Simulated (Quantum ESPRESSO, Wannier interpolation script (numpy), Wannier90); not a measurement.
# Strain and the Hall conductivities of W, part 2 of 2

Aim: follow the Hall conductivities of W as the cell is strained.

Quantum ESPRESSO and Wannier90; PBE, plane waves, spinors with spin–orbit coupling; Wannier interpolation.

So far, spin Hall conductivity: step 6 (sums over the zone) -810.

## 9. Sums over the zone

Level of this step: Wannier interpolation of PBE plane-wave DFT on spinors with spin-orbit coupling, PseudoDojo norm-conserving fully relativistic potentials; rigid bands, intrinsic parts (Wannier interpolation script (numpy)).

The same sums are made on Wannier90's model.

Contents of berry.in:

```
seed = w
model = wannier90
reduce_mesh = true
fermi_energy = 22.63063
temperature = 100
threads = 4
electrons = 6
meshes = 36 36 36  78 78 78  114 114 114
outer_window = 12.73 62.89
frozen_window = 12.73 25.63
l_leaves_out = 2  # p shells of the metals
broadening = 0.1
```

Run with:

```bash
$ python berry.py berry.in
```

Output:

```text
Wannier interpolation of Berry-phase quantities

 bands 38, functions 18, k-points 216 (6 6 6), neighbours 12
 states in the outer window: 30 to 36; frozen: 4 to 12
 subspace: Omega_I = 17.0534 A^2 [...]; least singular value of the projections 3.88e-02; [...]; share on the trial orbitals 0.9732
 total spread 29.1024 A^2
   n      centre (A)                     spread (A^2)
   1    0.0000    0.0000    0.0000     2.1602
   2    0.0000    0.0000    0.0000     2.1602
   3    0.0000    0.0000    0.0000     2.3875
   4    0.0000    0.0000    0.0000     2.3875
   5    0.0000    0.0000    0.0000     2.3370
   6    0.0000    0.0000    0.0000     2.3370
[...]
sums are averaged over 32 operations of the point group (16 with time reversal)
 Fermi level of the model for 6 electrons at 100 K: 22.5657 eV (-65 meV from the typed one)
 model ready after 11 s

 anomalous Hall conductivity at the Fermi level (S/cm)
   mesh            T = 0: yz          zx          xy    |  T: yz          zx          xy       seconds   points summed
   36   36   36          0.0         0.0         0.0  |         0.0         0.0         0.0      18.0     46656
   78   78   78          0.0         0.0         0.0  |         0.0         0.0         0.0      14.0     42336
  114  114  114          0.0         0.0         0.0  |         0.0         0.0         0.0      31.3    118800
 mesh 36 36 36: spin Hall z:xy x:yz y:zx    -858.3    -979.4    -942.2; orbital    4435.2    5230.1    4591.4; Nernst   0.000   0.000   0.000
 mesh 78 78 78: spin Hall z:xy x:yz y:zx    -859.9    -983.9    -945.4; orbital    4435.0    5232.6    4593.2; Nernst   0.000   0.000   0.000
 mesh 114 114 114: spin Hall z:xy x:yz y:zx    -861.6    -979.3    -944.6; orbital    4435.6    5232.8    4593.0; Nernst   0.000   0.000   0.000
 largest part removed by the averaging on the shifted mesh 36 36 36 (noise of model and mesh): ahc 0, shc 3, ohc 14

 at the Fermi level, T = 100 K: states below 6.000, density of states 0.545 /eV a cell
[...]
plasma energies xx yy zz (eV):    7.286    7.286    6.791
[...]
spin Hall conductivity ((hbar/e) S/cm); rows current, columns field
   x         0.0        0.0        0.0
             0.0        0.0     -979.3
             0.0      944.6        0.0
   y         0.0        0.0      979.3
             0.0        0.0        0.0
          -944.6        0.0        0.0
   z         0.0     -861.6        0.0
           861.6        0.0        0.0
             0.0        0.0        0.0
 orbital (atom-centred) Hall conductivity ((hbar/e) S/cm); rows current, columns field
   x         0.0        0.0        0.0
             0.0        0.0     5232.8
             0.0    -4593.0        0.0
   y         0.0        0.0    -5232.8
             0.0        0.0        0.0
          4593.0        0.0        0.0
   z         0.0     4435.6        0.0
         -4435.6        0.0        0.0
             0.0        0.0        0.0
[...]
done after 75 s
```

Run time: 75 s. Hardware: 4 threads of Intel Xeon at 2.70GHz, shared host; peak memory 0.33 GiB.

Counting electrons on the dense mesh moves the Fermi energy by -65 meV from the typed one; the mesh and smearing of the self-consistent run and the miss of the model all enter. All sums of the script use the moved value.

The model follows the run's bands within 1.5 eV of the Fermi energy to 19 meV r.m.s. and 80 meV at worst, inside the 50 and 400 meV that were set as limits.

On the meshes from coarse to fine the spin Hall component z:xy at 100 K reads -858, -860 and -862 (hbar/e) S/cm. The last step changes it by under 1 %, so at the Fermi energy the sum has settled for this model.

## 10. Self-consistent run, Quantum ESPRESSO

The cell is changed (axial strain -0.040, counted from the unstrained cell), and the chain is run anew.

The cell differs from the one that the last finished run ended in (a 2.749 → 2.743 Å, b 2.749 → 2.743 Å, c 2.749 → 2.743 Å, α 112.7 → 107.9°, β 112.7 → 107.9°, γ 103.1 → 112.7°).

Contents of scf.in:

```
&control
  calculation = 'scf', prefix = 'w', outdir = './tmp', pseudo_dir = './pseudo'
/
&system
  ibrav = 0, nat = 1, ntyp = 1
  ecutwfc = 63
  occupations = 'smearing', smearing = 'fd', degauss = 0.003675
  nbnd = 29
  noncolin = .true., lspinorb = .true.
/
&electrons
  conv_thr = 1e-09, mixing_beta = 0.4, mixing_mode = 'plain', electron_maxstep = 100
/
CELL_PARAMETERS angstrom
 -1.61497410 1.61497410 1.51905120
 1.61497410 -1.61497410 1.51905120
 1.61497410 1.61497410 -1.51905120
ATOMIC_SPECIES
 W 1.0 W.upf
ATOMIC_POSITIONS crystal
 W 0.00000000 0.00000000 0.00000000
K_POINTS automatic
 9 9 9 0 0 0
```

Run with:

```bash
$ OMP_NUM_THREADS=1 mpirun -n 4 pw.x -nk 4 -in scf.in > scf.out
```

Output:

```text
[excerpt: banner, timings and solver notes left out]
[banner, memory and clock lines left out]
     bravais-lattice index     =            0
     lattice parameter (alat)  =       5.1834  a.u.
     unit-cell volume          =     106.9449 (a.u.)^3
     number of atoms/cell      =            1
     number of atomic types    =            1
     number of electrons       =        14.00
     number of Kohn-Sham states=           29
[...]
The total energy is F=E-TS. E is the sum of the following terms:
     one-electron contribution =     -15.55233359 Ry
     hartree contribution      =      16.07817364 Ry
     xc contribution           =     -33.26512646 Ry
     ewald contribution        =    -119.26032415 Ry
     convergence has been achieved in   7 iterations
     XML data file, charge density, pseudopotentials, collected wavefunctions
                                        0.00s GPU  (     667 calls)
                                        0.00s GPU  (     667 calls)
[key lines of the parts left out:]
!    total energy              =    -151.99988334 Ry
the Fermi energy is    22.5907 ev
```

The job ended after 27 s (4 MPI ranks; 1.8 min of CPU time).

Read from the output:

- Fermi energy: 22.59 eV

The run, held to time reversal, converged; its Fermi energy lies at 22.59 eV on this program's zero.

## 11. Wannier90

Wannier90 is run for this member, with no localisation steps.

Contents of w.win:

```
num_wann = 18
num_bands = 38
exclude_bands = 1-8
dis_win_max = 64.1
dis_froz_max = 25.59
dis_num_iter = 100
dis_conv_tol = 1e-7
dis_mix_ratio = 0.8
num_iter = 0
conv_tol = 1e-6
conv_window = 4
num_print_cycles = 50
guiding_centres = true
spinors = true
spn_formatted = true
write_u_matrices = true
begin projections
f=0.000000,0.000000,0.000000:s;p;d
end projections
begin unit_cell_cart
ang
 -1.61497410 1.61497410 1.51905120
 1.61497410 -1.61497410 1.51905120
 1.61497410 1.61497410 -1.51905120
end unit_cell_cart
begin atoms_frac
W 0.00000000 0.00000000 0.00000000
end atoms_frac
mp_grid = 6 6 6
begin kpoints
 0.0000000000 0.0000000000 0.0000000000
 0.0000000000 0.0000000000 0.1666666667
 0.0000000000 0.0000000000 0.3333333333
 ... (the rest of the uniform mesh)
end kpoints
```

Run with:

```bash
$ OMP_NUM_THREADS=1 mpirun -n 4 wannier90.x w > wannier90.out
```

Output:

```text
[excerpt: banners, tables of k-points and intermediate centres left out]
                                    SYSTEM
                                    ------
                              Lattice Vectors (Ang)
                    a_1    -1.614974   1.614974   1.519051
                    a_2     1.614974  -1.614974   1.519051
                    a_3     1.614974   1.614974  -1.519051
                   Unit Cell Volume:      15.84760  (Ang^3)
                        Reciprocal-Space Vectors (Ang^-1)
                    b_1    -0.000000   1.945290   2.068128
[...]
 All done: wannier90 exiting
```

Wannier90's subspace iteration was stopped at its cap, which is common practice; the check of the interpolation is the first test of the model.

Read from the output:

| Item | Value |
| --- | --- |
| gauge-invariant spread | 16.85 Å² |
| diagonal spread | 0.003519 Å² |
| off-diagonal spread | 11.90 Å² |
| total spread | 28.75 Å² |

Interpolated by postw90 (geninterp) along a path through the zone, the model misses the run's bands near the Fermi energy by 16 meV r.m.s. (49 meV at most).

## 12. Berry-phase sums

The same sums are made on Wannier90's model.

Contents of berry.in:

```
seed = w
model = wannier90
reduce_mesh = true
fermi_energy = 22.59074
temperature = 100
threads = 4
electrons = 6
meshes = 36 36 36  72 72 72  114 114 114
outer_window = 12.73 64.1
frozen_window = 12.73 25.59
l_leaves_out = 2  # p shells of the metals
broadening = 0.1
```

Run with:

```bash
$ python berry.py berry.in
```

Output:

```text
Wannier interpolation of Berry-phase quantities

 bands 38, functions 18, k-points 216 (6 6 6), neighbours 12
 states in the outer window: 32 to 36; frozen: 4 to 12
 subspace: Omega_I = 16.8462 A^2 [...]; least singular value of the projections 3.81e-02; [...]; share on the trial orbitals 0.9723
 total spread 28.7520 A^2
   n      centre (A)                     spread (A^2)
   1    0.0000    0.0000    0.0000     2.1320
   2    0.0000    0.0000    0.0000     2.1320
   3    0.0000    0.0000    0.0000     2.3092
   4    0.0000    0.0000    0.0000     2.3092
   5    0.0000    0.0000    0.0000     2.2972
   6    0.0000    0.0000    0.0000     2.2972
[...]
sums are averaged over 32 operations of the point group (16 with time reversal)
 Fermi level of the model for 6 electrons at 100 K: 22.5888 eV (-2 meV from the typed one)
 model ready after 9 s

 anomalous Hall conductivity at the Fermi level (S/cm)
   mesh            T = 0: yz          zx          xy    |  T: yz          zx          xy       seconds   points summed
   36   36   36          0.0         0.0         0.0  |         0.0         0.0         0.0      17.8     46656
   72   72   72          0.0         0.0         0.0  |         0.0         0.0         0.0      12.6     35208
  114  114  114          0.0         0.0         0.0  |         0.0         0.0         0.0      45.5    118800
 mesh 36 36 36: spin Hall z:xy x:yz y:zx    -824.5    -856.6    -880.3; orbital    4667.9    4417.4    4743.4; Nernst   0.000   0.000   0.000
 mesh 72 72 72: spin Hall z:xy x:yz y:zx    -816.2    -850.4    -874.5; orbital    4672.5    4414.8    4737.7; Nernst   0.000   0.000   0.000
 mesh 114 114 114: spin Hall z:xy x:yz y:zx    -815.9    -853.7    -875.0; orbital    4666.3    4414.4    4738.4; Nernst   0.000   0.000   0.000
 largest part removed by the averaging on the shifted mesh 36 36 36 (noise of model and mesh): ahc 0, shc 2, ohc 9

 at the Fermi level, T = 100 K: states below 6.002, density of states 0.450 /eV a cell
[...]
plasma energies xx yy zz (eV):    7.728    7.728    7.899
[...]
spin Hall conductivity ((hbar/e) S/cm); rows current, columns field
   x         0.0        0.0        0.0
             0.0        0.0     -853.7
             0.0      875.0        0.0
   y         0.0        0.0      853.7
             0.0        0.0        0.0
          -875.0        0.0        0.0
   z         0.0     -815.9        0.0
           815.9        0.0        0.0
             0.0        0.0        0.0
 orbital (atom-centred) Hall conductivity ((hbar/e) S/cm); rows current, columns field
   x         0.0        0.0        0.0
             0.0        0.0     4414.4
             0.0    -4738.4        0.0
   y         0.0        0.0    -4414.4
             0.0        0.0        0.0
          4738.4        0.0        0.0
   z         0.0     4666.3        0.0
         -4666.3        0.0        0.0
             0.0        0.0        0.0
[...]
done after 85 s
```

The job ended after 86 s (4 threads; peak memory 0.33 GiB).

The model follows the run's bands within 1.5 eV of the Fermi energy to 16 meV r.m.s. and 49 meV at worst, inside the 50 and 400 meV that were set as limits.

On the meshes from coarse to fine the spin Hall component z:xy at 100 K reads -824, -816 and -816 (hbar/e) S/cm. The last step changes it by under 1 %, so at the Fermi energy the sum has settled for this model.

## 13. Side by side

```
                run  spin Hall conductivity ((hbar/e) S/cm)  miss along the path near the Fermi energy, r.m.s. (eV)
         unstrained                                    -810                                                  0.0158
axial strain +0.080                                    -862                                                  0.0186
axial strain -0.040                                    -816                                                  0.0156
```

The runs together, line z:xy. Table of spin Hall conductivity, z:xy by shift of the Fermi energy, zero at the neutral filling; values in (hbar/e) S/cm:

```
shift of the Fermi energy (eV)  unstrained  axial strain +0.080  axial strain -0.040
                         -1.50        -568                 -776                 -931
                         -1.40        -729                 -670                 -891
                         -1.35        -777                 -635                 -844
                         -1.25        -871                 -647                 -938
                         -1.20        -912                 -664                -1012
                         -1.10        -980                 -750                -1155
                         -1.00       -1041                 -854                -1245
                         -0.95       -1070                 -904                -1271
                         -0.85       -1105                 -993                -1274
                         -0.75       -1088                -1062                -1231
                         -0.70       -1070                -1081                -1202
                         -0.60       -1033                -1100                -1128
                         -0.55       -1016                -1097                -1094
                         -0.45        -982                -1077                -1036
                         -0.35        -944                -1040                 -986
                         -0.30        -925                -1010                 -958
                         -0.20        -886                 -968                 -904
                         -0.10        -849                 -916                 -857
                         -0.05        -829                 -887                 -834
                          0.00        -810                 -862                 -816
                          0.05        -793                 -840                 -796
                          0.10        -778                 -814                 -774
                          0.20        -738                 -757                 -743
                          0.30        -680                 -689                 -702
                          0.35        -650                 -658                 -682
                          0.45        -589                 -607                 -646
                          0.55        -540                 -561                 -611
                          0.60        -516                 -538                 -595
                          0.70        -477                 -500                 -567
                          0.75        -460                 -481                 -553
                          0.85        -431                 -443                 -530
                          0.95        -401                 -390                 -511
                          1.00        -392                 -357                 -505
                          1.10        -368                 -272                 -496
                          1.20        -350                 -193                 -486
                          1.25        -341                 -158                 -481
                          1.35        -326                -96.1                 -470
                          1.40        -317                  -71                 -466
                          1.50        -295                -30.4                 -456
```

The three components z:xy, x:yz and y:zx, in (ħ/e) S/cm:

```
                run  z:xy  x:yz  y:zx
         unstrained  -810  -810  -810
axial strain +0.080  -862  -979  -945
axial strain -0.040  -816  -854  -875
```

## 14. Outcome

| Property | Result |
| --- | --- |
| spin Hall conductivity z:xy, unstrained | -810 (hbar/e) S/cm |
| spin Hall conductivity z:xy, axial strain +0.080 | -862 (hbar/e) S/cm |
| spin Hall conductivity z:xy, axial strain -0.040 | -816 (hbar/e) S/cm |

**Reading.** The component that moves most, x:yz, spans -979 to -810 (ħ/e) S/cm over the 3 runs whose values stand, and z:xy spans -862 to -810. Axial strain changes the main axis by the stated share at fixed volume. Only the intrinsic part is computed; wherever there are carriers, scattering adds side-jump and skew parts of either sign.

[Logs and program files are shortened in this print: banners, set-up blocks, solver, clock and traceback lines can be left out without a mark of their own.]

[Logs are printed without paths, hosts, clocks, repeated set-up lines and the standing remarks that a program may print on its own settings, such as how far it seeks lower states.]

[Hosts, paths, dates, database ids (printed as entryN), source tags and the programs' standing remarks are cut or masked in the printed files.]

[Where a cell is said to come from a database of computed structures, the database is the Materials Project.]

[Lattice constants of own cells that a recipe calls measured were typed without a cited source.]

[This study's Quantum ESPRESSO runs used version 7.5.]
